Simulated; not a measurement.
# TiBr2 (model structure) sheet: optical absorption, part 2 of 2

A sheet has no bulk dielectric constant, so the results for TiBr2 (model structure) are given per area. The cell was made here by substitution or stacking, whether or not such a phase is known.

DFT, PBE, plane-wave PAW, default files, scalar-relativistic, independent-particle optical response without local fields.

So far. Step 3 (Ground state and bands): There are states at the Fermi level within the smearing, so the occupations stay smeared and the carriers get a Drude term.

### Step 4. Spectrum

The spectrum is a sum over vertical transitions between filled and empty bands at the fixed density, so many empty bands are needed.

This step: DFT, PBE, plane-wave PAW, default files, scalar-relativistic, independent-particle optical response without local fields.

The input, input.yaml:

```yaml
crystal:
  lattice:
    - [3.5062313945, 2.8e-09, 0.0]
    - [-1.7531156997, 3.0364854577, 0.0]
    - [0.0, 0.0, 18.38]
  atoms:
    - { symbol: Br, position: [0.0, 0.0, 0.5918683911] }
    - { symbol: Br, position: [0.6666666667, 0.3333333333, 0.4081316089] }
    - { symbol: Ti, position: [0.3333333333, 0.6666666667, 0.5] }
kpoints:
  mp_grid: { grid: [12, 12, 1] }
scf:
  occupations: { method: fermi_dirac, width: 0.05 }
hamiltonian:
  xc: pbe
  pseudopotentials: { kind: paw }
output:
  optics:
    e_range: [0, 15]
    de: 0.05
    sigma: 0.15
    drude_damping: 0.05
    nscf_kmesh: { grid: [21, 21, 1] }
    bands: { spectra_wanted_up_to: 15 }
```

Run with:

```sh
> dft run input.yaml --threads 4 --pin off --max-ram 8192MiB --backend cpu --events-out ev --progress --plain --runs-dir out
```

Numbers of over 12 decimals in the logs are rounded to 6 here.

The program printed:

```text
[...]
Crystal: 3 atoms, lattice volume = 195.685 Å³
Basis set: ecut = 420 eV, 3811 PW (Γ)
Bands: 17, of which v1, the nominal top of the filled ones, is band 13 counted from 1 (12 counted from 0)
Symmetry: 12 space group operations
[...]
k-points: 19 of 144
[...]
SCF iter   1: F=—  HF=-8069.146457 eV  |F-HF|=—  |Δ(HF+E_count)|=         —  Δρ=1.49e-3  dr2=4.88e-3  ethr=1.77e-3  ⟨swp⟩=9.2  Hψ=2217  notcnv=0
[...]
SCF iter   9: F=-8069.149528 eV  HF=-8069.149528 eV  |F-HF|=5.46e-12  |Δ(HF+E_count)|=  3.37e-10  Δρ=6.02e-8  dr2=6.78e-12  ethr=1.00e-12  ⟨swp⟩=1.8  Hψ=1093  notcnv=0
SCF 1 converged in 9 iterations: F = -8069.149528 eV  dr2 = 6.78e-12
[...]
WARN: output.optics: on 15 of the rows wanted, those up to 15.000 eV, the energy-loss function is not bounded in the bands left out, and is left empty along some axis. In full: what the bands over the 67 summed would add to eps1, eps2 and the energy-loss function is held between a lower and an upper bound (7 Lanczos steps). eps1, eps2 and their loss function (loss_summed_bands) are given on every row as the summed ba [...]
SCF converged after 9 iterations
Free energy (F): -8069.149528 eV
[...]
Internal energy: -8069.124809 eV  (E = F + TS)
E sigma→0 (E₀):  -8069.137168 eV
Entropy (-TS):   -0.024718 eV (-8.239 meV/atom)
Fermi energy:    0.685727 eV
[...]
--- Band table (eV; the first three rows and the last of 19) ---
  k-point 0: bands = [... 9 lower, -3.2513, -2.1829, -2.1829, 0.3511, 0.6940, 0.6940, 2.1040, 2.1040]
  k-point 1: bands = [... 9 lower, -3.2695, -2.6142, -2.2976, 0.3936, 0.7011, 0.7911, 1.9640, 2.1083]
  k-point 2: bands = [... 9 lower, -3.4837, -3.3277, -2.5643, 0.3130, 0.8314, 1.0135, 1.8443, 2.1404]
  k-point 18: bands = [... 9 lower, -4.7151, -4.2744, -4.2744, 1.1221, 1.1221, 1.4536, 2.4421, 2.4421]
```

The job ended after 15 s (4 threads of AMD EPYC 9R45, shared host; peak memory 1.7 GiB).

Read-outs, printed or worked out from the files:

| Quantity | Value |
| --- | --- |
| strongest absorbance peak | 11.55 eV |
| peak absorbance | 17.92 % |
| bands summed | 67 |
| spectra valid up to | 21.42 eV |
| program's estimate of the k-sum error in Im epsilon | 0.03 % |
| electrons in the f-sum | 20.22 |

The absorbance of the free sheet, E ∥ x or y by photon energy; read off at these points:

```tsv
photon energy (eV)	absorbance of the free sheet, E ∥ x or y (%)
0.500	4.14
0.750	1.29
1.000	0.645
1.250	0.722
1.500	0.723
1.750	0.543
2.000	0.429
2.250	0.386
2.500	0.315
2.750	0.407
3.000	1.40
3.250	1.19
3.500	0.853
3.750	0.632
4.000	0.644
4.250	2.65
4.500	4.22
4.750	5.45
5.000	6.36
5.250	9.78
5.500	12.1
5.750	11.7
6.000	11.2
6.250	10.5
6.500	9.75
6.750	6.80
7.000	5.61
7.250	6.14
7.500	4.65
7.750	7.44
8.000	12.7
8.200	13.7
8.250	13.6
8.500	11.3
8.750	9.99
9.000	10.3
9.250	9.14
9.500	9.20
9.750	14.5
9.900	16.7
10.000	15.2
10.250	11.0
10.500	12.1
10.750	12.8
11.000	14.1
11.250	14.8
11.500	17.6
11.550	17.9
11.750	14.1
12.000	11.4
12.250	10.5
12.500	13.4
12.550	13.5
12.750	12.4
13.000	12.2
13.250	9.84
13.500	10.8
13.750	9.87
14.000	8.37
14.250	6.87
14.500	5.79
14.750	5.26
15.000	6.27
```

The Im polarisability per area, E ∥ x or y has structure finer than the step of the table below, so its rows give means over 0.5 eV, whole bins alone (the curve runs from 0.3 to 15 eV). Peaks (eV: height): 3.05: 0.753, 5.45: 3.99, 8.20: 3.05, 9.90: 3.21, 11.55: 3.01.

Im polarisability per area, E ∥ x or y against photon energy; means over each step:

photon energy (eV), Im polarisability per area, E ∥ x or y (Å) and a bar:
```
      1.0        1.3 #########
      1.5        0.7 ####
      2.0        0.4 #
      2.5        0.2 
      3.0        0.6 ###
      3.5        0.4 ##
      4.0        0.4 #
      4.5        1.5 ###########
      5.0        2.3 #################
      5.5        3.8 ##############################
      6.0        3.3 ##########################
      6.5        2.5 ###################
      7.0        1.4 ##########
      7.5        1.2 ########
      8.0        2.7 ####################
      8.5        2.4 ##################
      9.0        2.0 ###############
      9.5        1.9 ##############
     10.0        2.7 ####################
     10.5        2.0 ###############
     11.0        2.3 ##################
     11.5        2.7 #####################
     12.0        1.7 #############
     12.5        1.8 #############
     13.0        1.6 ############
     13.5        1.4 ##########
     14.0        1.0 #######
     14.5        0.7 ####
```

Table of Re polarisability per area, E ∥ x or y by photon energy:

```tsv
photon energy (eV)	Re polarisability per area, E ∥ x or y (Å)
0.5	-49.7
1.0	-10.2
1.5	-3.40
2.0	-1.01
2.5	0.303
3.0	1.16
3.5	1.36
4.0	2.36
4.5	2.80
5.0	2.78
5.5	1.76
6.0	0.513
6.5	-0.302
7.0	0.219
7.5	0.872
8.0	1.41
8.5	-0.137
9.0	0.0682
9.5	0.720
10.0	-0.487
10.5	0.0314
11.0	-0.0238
11.5	-0.520
12.0	-1.17
12.5	-0.796
13.0	-1.38
13.5	-1.24
14.0	-1.38
14.5	-1.18
15.0	-0.931
```

### Step 5. Results

* gap on the path: 0 eV
* strongest absorbance peak: 11.5 eV
* peak absorbance: 17.9 %

In words: At this level (PBE, independent particles) the TiBr2 sheet is metallic or nearly so and absorbs 0.4 % of green light at normal incidence. In the base run the highest peak of the absorbance, the carriers’ rise at the lowest energies apart, is 17.9 % of normally incident light, at 11.55 eV (E ∥ x, up to 15 eV). The carriers' damping of 0.05 eV is typed, not computed; it shapes the response at the lowest energies. The run has no spin polarisation; magnetic order or correlation, untested here, could change the spectrum. In the base run the cell is 18.4 Å high, and the in-plane polarisability is (ε − 1) times that height over 4π; a run in another cell uses its own height. The Fermi-Dirac width of 0.05 eV acts as an electron temperature of 580 K in the carriers' term.

[Logs are printed without paths, hosts, clocks, repeated set-up lines and the standing remarks that a program may print on its own settings, such as how far it seeks lower states.]

[Hosts, paths, dates, database ids (printed as entryN), source tags and the programs' standing remarks are cut or masked in the printed files.]
